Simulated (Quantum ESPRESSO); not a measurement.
# Bands by layer and vacuum level of the (110) face of CsCl-type AlCo (16-atom slab), part 5 of 6

Wanted: the bands by layer, the work function or ionisation potential, and valence spectra of the (110) face of CsCl-type AlCo (16-atom slab).

Quantum ESPRESSO 7.5; DFT, PBEsol, plane waves, ultrasoft GBRV pseudopotentials, scalar-relativistic.

So far, work function, upper face (eV): step 4 (planar potential and vacuum level) 5.02.

### 6. Bands by layer

The bands are solved at chosen points on the fixed potential, and their plane-wave coefficients give each state's share by layer.

The input, bands.in:

```
&control
  calculation = 'bands'
  prefix = 'pes'
  outdir = './tmp'
  pseudo_dir = './pp'
  verbosity = 'high'
/
&system
  ibrav = 0
  nat = 16
  ntyp = 2
  ecutwfc = 40.0
  ecutrho = 200.0
  occupations = 'smearing'
  nbnd = 97
  smearing = 'fd'
  degauss = 0.00367
  nspin = 2
  starting_magnetization(2) = 0.118
/
&electrons
  conv_thr = 9.6e-08
  mixing_beta = 0.3
  electron_maxstep = 120
  mixing_mode = 'local-TF'
  diago_full_acc = .true.
/
ATOMIC_SPECIES
Al 26.9815 al_pbesol_v1.uspp.F.UPF
Co 58.9332 co_pbesol_v1.2.uspp.F.UPF
CELL_PARAMETERS angstrom
 2.819403250 0.000000000 0.000000000
 0.000000000 3.987239550 0.000000000
 0.000000000 0.000000000 29.955333430
ATOMIC_POSITIONS crystal
Al 1.000000000 0.000000000 0.733997550
Co 0.500000000 0.500000000 0.731853210
Al 1.000000000 0.500000000 0.666960370
Co 0.500000000 0.000000000 0.665834040
Al 1.000000000 0.000000000 0.599978050
Co 0.500000000 0.500000000 0.599720340
Al 1.000000000 0.500000000 0.533276530
Co 0.500000000 0.000000000 0.533276530
Al 1.000000000 0.000000000 0.466723470
Co 0.500000000 0.500000000 0.466723470
Al 1.000000000 0.500000000 0.400021950
Co 0.500000000 0.000000000 0.400279660
Al 1.000000000 0.000000000 0.333039630
Co 0.500000000 0.500000000 0.334165960
Al 1.000000000 0.500000000 0.266002450
Co 0.500000000 0.000000000 0.268146790
K_POINTS crystal
36
 0.50000000 0.00000000 0.00000000 1
 0.45000000 0.00000000 0.00000000 1
 0.40000000 0.00000000 0.00000000 1
 0.35000000 0.00000000 0.00000000 1
 0.30000000 0.00000000 0.00000000 1
 0.25000000 0.00000000 0.00000000 1
 ! [... 28 more points ...]
 0.50000000 0.12500000 0.00000000 1
 0.50000000 0.06250000 0.00000000 1
```

On the command line:

```bash
> OMP_NUM_THREADS=1 mpirun -n 4 pw.x -nk 4 -in bands.in > bands.out
```

Output:

```text
[banner, memory and clock lines left out]
Program PWSCF v.7.5 starts

          URL

     Atomic positions and unit cell read from directory:
     ./tmp/pes.save/

     Message from routine setup:
     using ibrav=0 with symmetry is DISCOURAGED, use correct ibrav instead

     G-vector sticks info

     bravais-lattice index     =            0
     lattice parameter (alat)  =       5.3279  a.u.
     unit-cell volume          =    2272.4811 (a.u.)^3
     number of atoms/cell      =           16
     number of atomic types    =            2
     number of electrons       =       160.00
     number of Kohn-Sham states=           97
     kinetic-energy cutoff     =      40.0000  Ry
     charge density cutoff     =     200.0000  Ry
     Exchange-correlation= SLA  PW   PSX  PSC
                           (   1   4  10   8   0   0   0)

     celldm(1)=   5.327900  celldm(2)=   0.000000  celldm(3)=   0.000000
     celldm(4)=   0.000000  celldm(5)=   0.000000  celldm(6)=   0.000000

     crystal axes: (cart. coord. in units of alat)
               a(1) = (   1.000000   0.000000   0.000000 )
               a(2) = (   0.000000   1.414214   0.000000 )
               a(3) = (   0.000000   0.000000  10.624707 )

     reciprocal axes: (cart. coord. in units 2 pi/alat)
               b(1) = (  1.000000  0.000000  0.000000 )
               b(2) = (  0.000000  0.707107  0.000000 )
               b(3) = (  0.000000  0.000000  0.094120 )

     PseudoPot. # 1 for Al read from file:
     ./pp/al_pbesol_v1.uspp.F.UPF
     Pseudo is Ultrasoft + core correction, Zval =  3.0
     Generated by new atomic code, or converted to UPF format
     Using radial grid of  893 points,  3 beta functions with:
                l(1) =   0
                l(2) =   1
                l(3) =   2
     Q(r) pseudized with  8 coefficients,  rinner =    0.900   0.900   0.900
                                                       0.900   0.900

     PseudoPot. # 2 for Co read from file:
     ./pp/co_pbesol_v1.2.uspp.F.UPF
     Pseudo is Ultrasoft + core correction, Zval = 17.0
     Generated by new atomic code, or converted to UPF format
     Using radial grid of  863 points,  6 beta functions with:
                l(1) =   0
                l(2) =   0
                l(3) =   1
                l(4) =   1
                l(5) =   2
                l(6) =   2
     Q(r) pseudized with  8 coefficients,  rinner =    1.200   1.200   1.200
                                                       1.200   1.200

     atomic species   valence    mass     pseudopotential
     Al                3.00    26.98150     Al( 1.00)
     Co               17.00    58.93320     Co( 1.00)

     Starting magnetic structure
     atomic species   magnetization
     Al              0.000
     Co              0.118

      8 Sym. Ops., with inversion, found ( 4 have fractional translation)

                                    s                        frac. trans.

      isym =  1     identity

 cryst.   s( 1) = (     1          0          0      )
                  (     0          1          0      )
                  (     0          0          1      )

 cart.    s( 1) = (  1.0000000  0.0000000  0.0000000 )
                  (  0.0000000  1.0000000  0.0000000 )
                  (  0.0000000  0.0000000  1.0000000 )

      isym =  2     180 deg rotation - cart. axis [0,0,1]

 cryst.   s( 2) = (    -1          0          0      )
                  (     0         -1          0      )
                  (     0          0          1      )

 cart.    s( 2) = ( -1.0000000  0.0000000  0.0000000 )
                  (  0.0000000 -1.0000000  0.0000000 )
                  (  0.0000000  0.0000000  1.0000000 )

      isym =  3     180 deg rotation - cart. axis [0,1,0]

 cryst.   s( 3) = (    -1          0          0      )    f =( -0.0000000 )
                  (     0          1          0      )       ( -0.5000000 )
                  (     0          0         -1      )       (  0.0000000 )

 cart.    s( 3) = ( -1.0000000  0.0000000  0.0000000 )    f =( -0.0000000 )
                  (  0.0000000  1.0000000  0.0000000 )       ( -0.7071070 )
                  (  0.0000000  0.0000000 -1.0000000 )       (  0.0000000 )

      isym =  4     180 deg rotation - cart. axis [1,0,0]

 cryst.   s( 4) = (     1          0          0      )    f =(  0.0000000 )
                  (     0         -1          0      )       (  0.5000000 )
                  (     0          0         -1      )       (  0.0000000 )

 cart.    s( 4) = (  1.0000000  0.0000000  0.0000000 )    f =(  0.0000000 )
                  (  0.0000000 -1.0000000  0.0000000 )       (  0.7071070 )
                  (  0.0000000  0.0000000 -1.0000000 )       (  0.0000000 )

      isym =  5     inversion

 cryst.   s( 5) = (    -1          0          0      )    f =( -0.0000000 )
                  (     0         -1          0      )       (  0.5000000 )
                  (     0          0         -1      )       (  0.0000000 )

 cart.    s( 5) = ( -1.0000000  0.0000000  0.0000000 )    f =( -0.0000000 )
                  (  0.0000000 -1.0000000  0.0000000 )       (  0.7071070 )
                  (  0.0000000  0.0000000 -1.0000000 )       (  0.0000000 )

      isym =  6     inv. 180 deg rotation - cart. axis [0,0,1]

 cryst.   s( 6) = (     1          0          0      )    f =(  0.0000000 )
                  (     0          1          0      )       ( -0.5000000 )
                  (     0          0         -1      )       (  0.0000000 )

 cart.    s( 6) = (  1.0000000  0.0000000  0.0000000 )    f =(  0.0000000 )
                  (  0.0000000  1.0000000  0.0000000 )       ( -0.7071070 )
                  (  0.0000000  0.0000000 -1.0000000 )       (  0.0000000 )

      isym =  7     inv. 180 deg rotation - cart. axis [0,1,0]

 cryst.   s( 7) = (     1          0          0      )
                  (     0         -1          0      )
                  (     0          0          1      )

 cart.    s( 7) = (  1.0000000  0.0000000  0.0000000 )
                  (  0.0000000 -1.0000000  0.0000000 )
                  (  0.0000000  0.0000000  1.0000000 )

      isym =  8     inv. 180 deg rotation - cart. axis [1,0,0]

 cryst.   s( 8) = (    -1          0          0      )
                  (     0          1          0      )
                  (     0          0          1      )

 cart.    s( 8) = ( -1.0000000  0.0000000  0.0000000 )
                  (  0.0000000  1.0000000  0.0000000 )
                  (  0.0000000  0.0000000  1.0000000 )

   Cartesian axes

     site n.     atom                  positions (alat units)
         1        Al     tau(   1) = (   1.0000000   0.0000000   7.7985089  )
[...]
k(    9) = (   0.1000000   0.0000000   0.0000000), wk =   0.0277778
        k(   10) = (   0.0500000   0.0000000   0.0000000), wk =   0.0277778
        k(   11) = (   0.0000000   0.0000000   0.0000000), wk =   0.0277778
        k(   12) = (   0.0000000   0.0441942   0.0000000), wk =   0.0277778
        k(   13) = (   0.0000000   0.0883883   0.0000000), wk =   0.0277778
        k(   14) = (   0.0000000   0.1325825   0.0000000), wk =   0.0277778
        k(   15) = (   0.0000000   0.1767766   0.0000000), wk =   0.0277778
        k(   16) = (   0.0000000   0.2209708   0.0000000), wk =   0.0277778
[...]
cryst. coord.
[...]
k(   29) = (   0.5000000   0.5000000   0.0000000), wk =   0.0277778
        k(   30) = (   0.5000000   0.4375000   0.0000000), wk =   0.0277778
        k(   31) = (   0.5000000   0.3750000   0.0000000), wk =   0.0277778
        k(   32) = (   0.5000000   0.3125000   0.0000000), wk =   0.0277778
        k(   33) = (   0.5000000   0.2500000   0.0000000), wk =   0.0277778
        k(   34) = (   0.5000000   0.1875000   0.0000000), wk =   0.0277778
        k(   35) = (   0.5000000   0.1250000   0.0000000), wk =   0.0277778
        k(   36) = (   0.5000000   0.0625000   0.0000000), wk =   0.0277778

     Dense  grid:   108293 G-vectors     FFT dimensions: (  24,  36, 256)

     Smooth grid:    77781 G-vectors     FFT dimensions: (  24,  32, 240)

     Dynamical RAM for                 wfc:      14.37 MB

     Dynamical RAM for     wfc (w. buffer):      14.37 MB

     Dynamical RAM for           str. fact:       3.30 MB

     Dynamical RAM for           local pot:       0.00 MB

     Dynamical RAM for          nlocal pot:      32.00 MB

     Dynamical RAM for                qrad:       2.27 MB

     Dynamical RAM for          rho,v,vnew:      20.04 MB

     Dynamical RAM for           G-vectors:       6.79 MB

     Dynamical RAM for          h,s,v(r/c):       1.72 MB

     Dynamical RAM for          <psi|beta>:       0.32 MB

     Dynamical RAM for                 psi:      28.74 MB

     Dynamical RAM for                hpsi:      28.74 MB

     Dynamical RAM for                spsi:      28.74 MB

     Dynamical RAM for      wfcinit/wfcrot:      28.95 MB

     Dynamical RAM for           addusdens:      83.03 MB

     Check: negative core charge=   -0.000017
     Generating pointlists ...
     new r_m :   0.3513 (alat units)  1.8718 (a.u.) for type    1
     new r_m :   0.3513 (alat units)  1.8718 (a.u.) for type    2

     The potential is recalculated from file :
     ./tmp/pes.save/charge-density

     negative rho (up, down):  9.636E-05 9.642E-05
     Starting wfcs are  136 randomized atomic wfcs

     Band Structure Calculation
     Davidson diagonalization with overlap

     Computing kpt #:     1  of    18 on this pool

     Computing kpt #:     2  of    18 on this pool

     Computing kpt #:     3  of    18 on this pool

     Computing kpt #:     4  of    18 on this pool

     Computing kpt #:     5  of    18 on this pool

     Computing kpt #:     6  of    18 on this pool

     Computing kpt #:     7  of    18 on this pool

     Computing kpt #:     8  of    18 on this pool

     Computing kpt #:     9  of    18 on this pool

     Computing kpt #:    10  of    18 on this pool

     Computing kpt #:    11  of    18 on this pool

     Computing kpt #:    12  of    18 on this pool

     Computing kpt #:    13  of    18 on this pool

     Computing kpt #:    14  of    18 on this pool

     Computing kpt #:    15  of    18 on this pool

     Computing kpt #:    16  of    18 on this pool

     Computing kpt #:    17  of    18 on this pool

     Computing kpt #:    18  of    18 on this pool

     ethr =  6.00E-11,  avg # of iterations = 38.1

     End of band structure calculation

 ------ SPIN UP ------------

          k = 0.5000 0.0000 0.0000 (  9714 PWs)   bands (ev):

   -88.9754 -88.9719 -88.9228 -88.9228 -88.7659 -88.7659 -88.4313 -88.4313
   -52.4642 -52.4590 -52.4479 -52.4470 -52.4275 -52.4265 -52.4039 -52.4039
   -52.3900 -52.3888 -52.3816 -52.3806 -52.2717 -52.2717 -52.2265 -52.2265
   -52.2152 -52.2152 -52.0248 -52.0248 -51.8609 -51.8609 -51.8116 -51.8116
    -1.2504  -1.1398  -0.9296  -0.6608  -0.5221  -0.0297  -0.0114   0.5046
     0.7559   1.0145   1.3291   1.4121   1.4843   1.5258   1.8081   1.8909
     1.9420   2.1591   2.5658   2.9920   3.1001   3.2982   3.3861   3.5501
     3.6876   3.6899   3.7419   3.8237   3.8626   3.8635   4.1335   4.1663
     4.1880   4.2450   4.5785   4.5999   4.6298   4.6930   4.9217   4.9914
     5.1346   5.1875   5.2887   5.3985   5.4021   5.7447   5.8055   5.8558
     5.9022   6.0357   6.2165   6.4555   6.7427   6.9891   7.5769   8.2810
     8.3381   8.6749   9.0890   9.8374  10.0816  10.2187  10.7384  10.8494
    11.1412

          k = 0.4500 0.0000 0.0000 (  9710 PWs)   bands (ev):

   -88.9755 -88.9720 -88.9229 -88.9229 -88.7660 -88.7660 -88.4314 -88.4314
   -52.4630 -52.4578 -52.4480 -52.4471 -52.4276 -52.4266 -52.4028 -52.4028
   -52.3901 -52.3889 -52.3817 -52.3807 -52.2705 -52.2705 -52.2266 -52.2266
   -52.2153 -52.2153 -52.0236 -52.0236 -51.8610 -51.8610 -51.8117 -51.8117
[...]
10.9433

          k = 0.4000 0.0000 0.0000 (  9690 PWs)   bands (ev):

[...]
10.9073

          k = 0.3500 0.0000 0.0000 (  9697 PWs)   bands (ev):

[...]
10.6149

          k = 0.3000 0.0000 0.0000 (  9705 PWs)   bands (ev):

[...]
10.7095

          k = 0.2500 0.0000 0.0000 (  9723 PWs)   bands (ev):

[...]
10.4976

          k = 0.2000 0.0000 0.0000 (  9743 PWs)   bands (ev):

[...]
10.1856

          k = 0.1500 0.0000 0.0000 (  9751 PWs)   bands (ev):

[...]
10.1205

          k = 0.1000 0.0000 0.0000 (  9755 PWs)   bands (ev):

[...]
10.2719

          k = 0.0500 0.0000 0.0000 (  9747 PWs)   bands (ev):

[...]
10.2594

          k = 0.0000 0.0000 0.0000 (  9765 PWs)   bands (ev):

[...]
10.2315

          k = 0.0000 0.0442 0.0000 (  9737 PWs)   bands (ev):

[...]
10.2984

          k = 0.0000 0.0884 0.0000 (  9753 PWs)   bands (ev):

[...]
10.4545

          k = 0.0000 0.1326 0.0000 (  9757 PWs)   bands (ev):

[...]
10.7911

          k = 0.0000 0.1768 0.0000 (  9737 PWs)   bands (ev):

[...]
11.7080

          k = 0.0000 0.2210 0.0000 (  9735 PWs)   bands (ev):

[...]
12.0970

[...]
10.0198

          k = 0.5000 0.0884 0.0000 (  9682 PWs)   bands (ev):

[...]
10.4067

          k = 0.5000 0.0442 0.0000 (  9710 PWs)   bands (ev):

[...]
10.8401

 ------ SPIN DOWN ----------

          k = 0.5000 0.0000 0.0000 (  9714 PWs)   bands (ev):

[...]
11.1413

          k = 0.4500 0.0000 0.0000 (  9710 PWs)   bands (ev):

[...]
10.9435

          k = 0.4000 0.0000 0.0000 (  9690 PWs)   bands (ev):

[...]
10.9075

          k = 0.3500 0.0000 0.0000 (  9697 PWs)   bands (ev):

[...]
10.6151

          k = 0.3000 0.0000 0.0000 (  9705 PWs)   bands (ev):

[...]
-3.9281  -3.4637  -2.8263  -2.0139  -1.0744  -0.1066   0.7089   1.0012
     1.6582   1.8076   1.8958   1.9301   2.0599   2.1986   2.2243   2.3537
     2.4677   2.4738   2.6516   2.8107   2.9546   2.9690   3.7705   3.7786
     3.8145   3.8475   3.9033   3.9295   3.9377   4.0066   4.0483   4.0844
     4.0890   4.1069   4.1169   4.1693   4.2165   4.3594   4.3726   4.5407
     4.5505   4.5910   4.8684   4.9243   5.0686   5.1926   5.3664   6.0308
     6.4917   6.6215   6.6456   6.9688   7.2924   7.3860   7.8695   8.0306
     8.4389   8.5653   8.8359   9.1575   9.1863   9.7137   9.8837  10.6918
    10.7096

          k = 0.2500 0.0000 0.0000 (  9723 PWs)   bands (ev):

[... further rows ...]
```

It took 5.6 min on 4 MPI ranks of Arm Neoverse V1, shared host.

A(k,E), total, spin up over k along the path and E. Zero: Fermi level.

Ten even steps from '0' (0.1 eV⁻¹) to '9' (21.1 eV⁻¹), each cell a mean:
```
1011212222211010000000012331112221111
1111122111110000000000100013332211111
0011111000000000000011010000000000000
0111110000000000011111101000000000100
1112110000000000111100011100000002111
2222100000000112111111100121000132222
4320011110011121221122222223444554444
4422212332233333333321000012344433344
4465344566777665545554333346554444444
4456889999887777766777889997777655444
5566664333444556677778887654443345655
3321112222234444444455555444345553333
1112356776654322222222233334543211111
1223454333332111111110112333222322221
3333200001111111111111001132111222333
2222000000001111110001110102322222222
1120010000000110001110010011112221111
1100000110001000010001100113432211111
1100000000000111101110011122011221111
2000000000000011010001101110000012222
0000000000000001101110111100000000000
0000000000000000111111121000000000000
```
Columns: k along the path (Å⁻¹) from 0 to 3.80 (not evenly spaced); rows upwards: E (eV) from -7.7 to 3.7.

(Part 5 of 6 ends here.)

[Logs are printed without paths, hosts, clocks, repeated set-up lines and the standing remarks that a program may print on its own settings, such as how far it seeks lower states.]

[Hosts, paths, dates, database ids (printed as entryN), source tags and the programs' standing remarks are cut or masked in the printed files.]

[Maps of the electrostatic potential energy from the unnamed code leave out the sawtooth potential of an applied field or a dipole correction, so their vacuum need not be flat; work functions include it.]
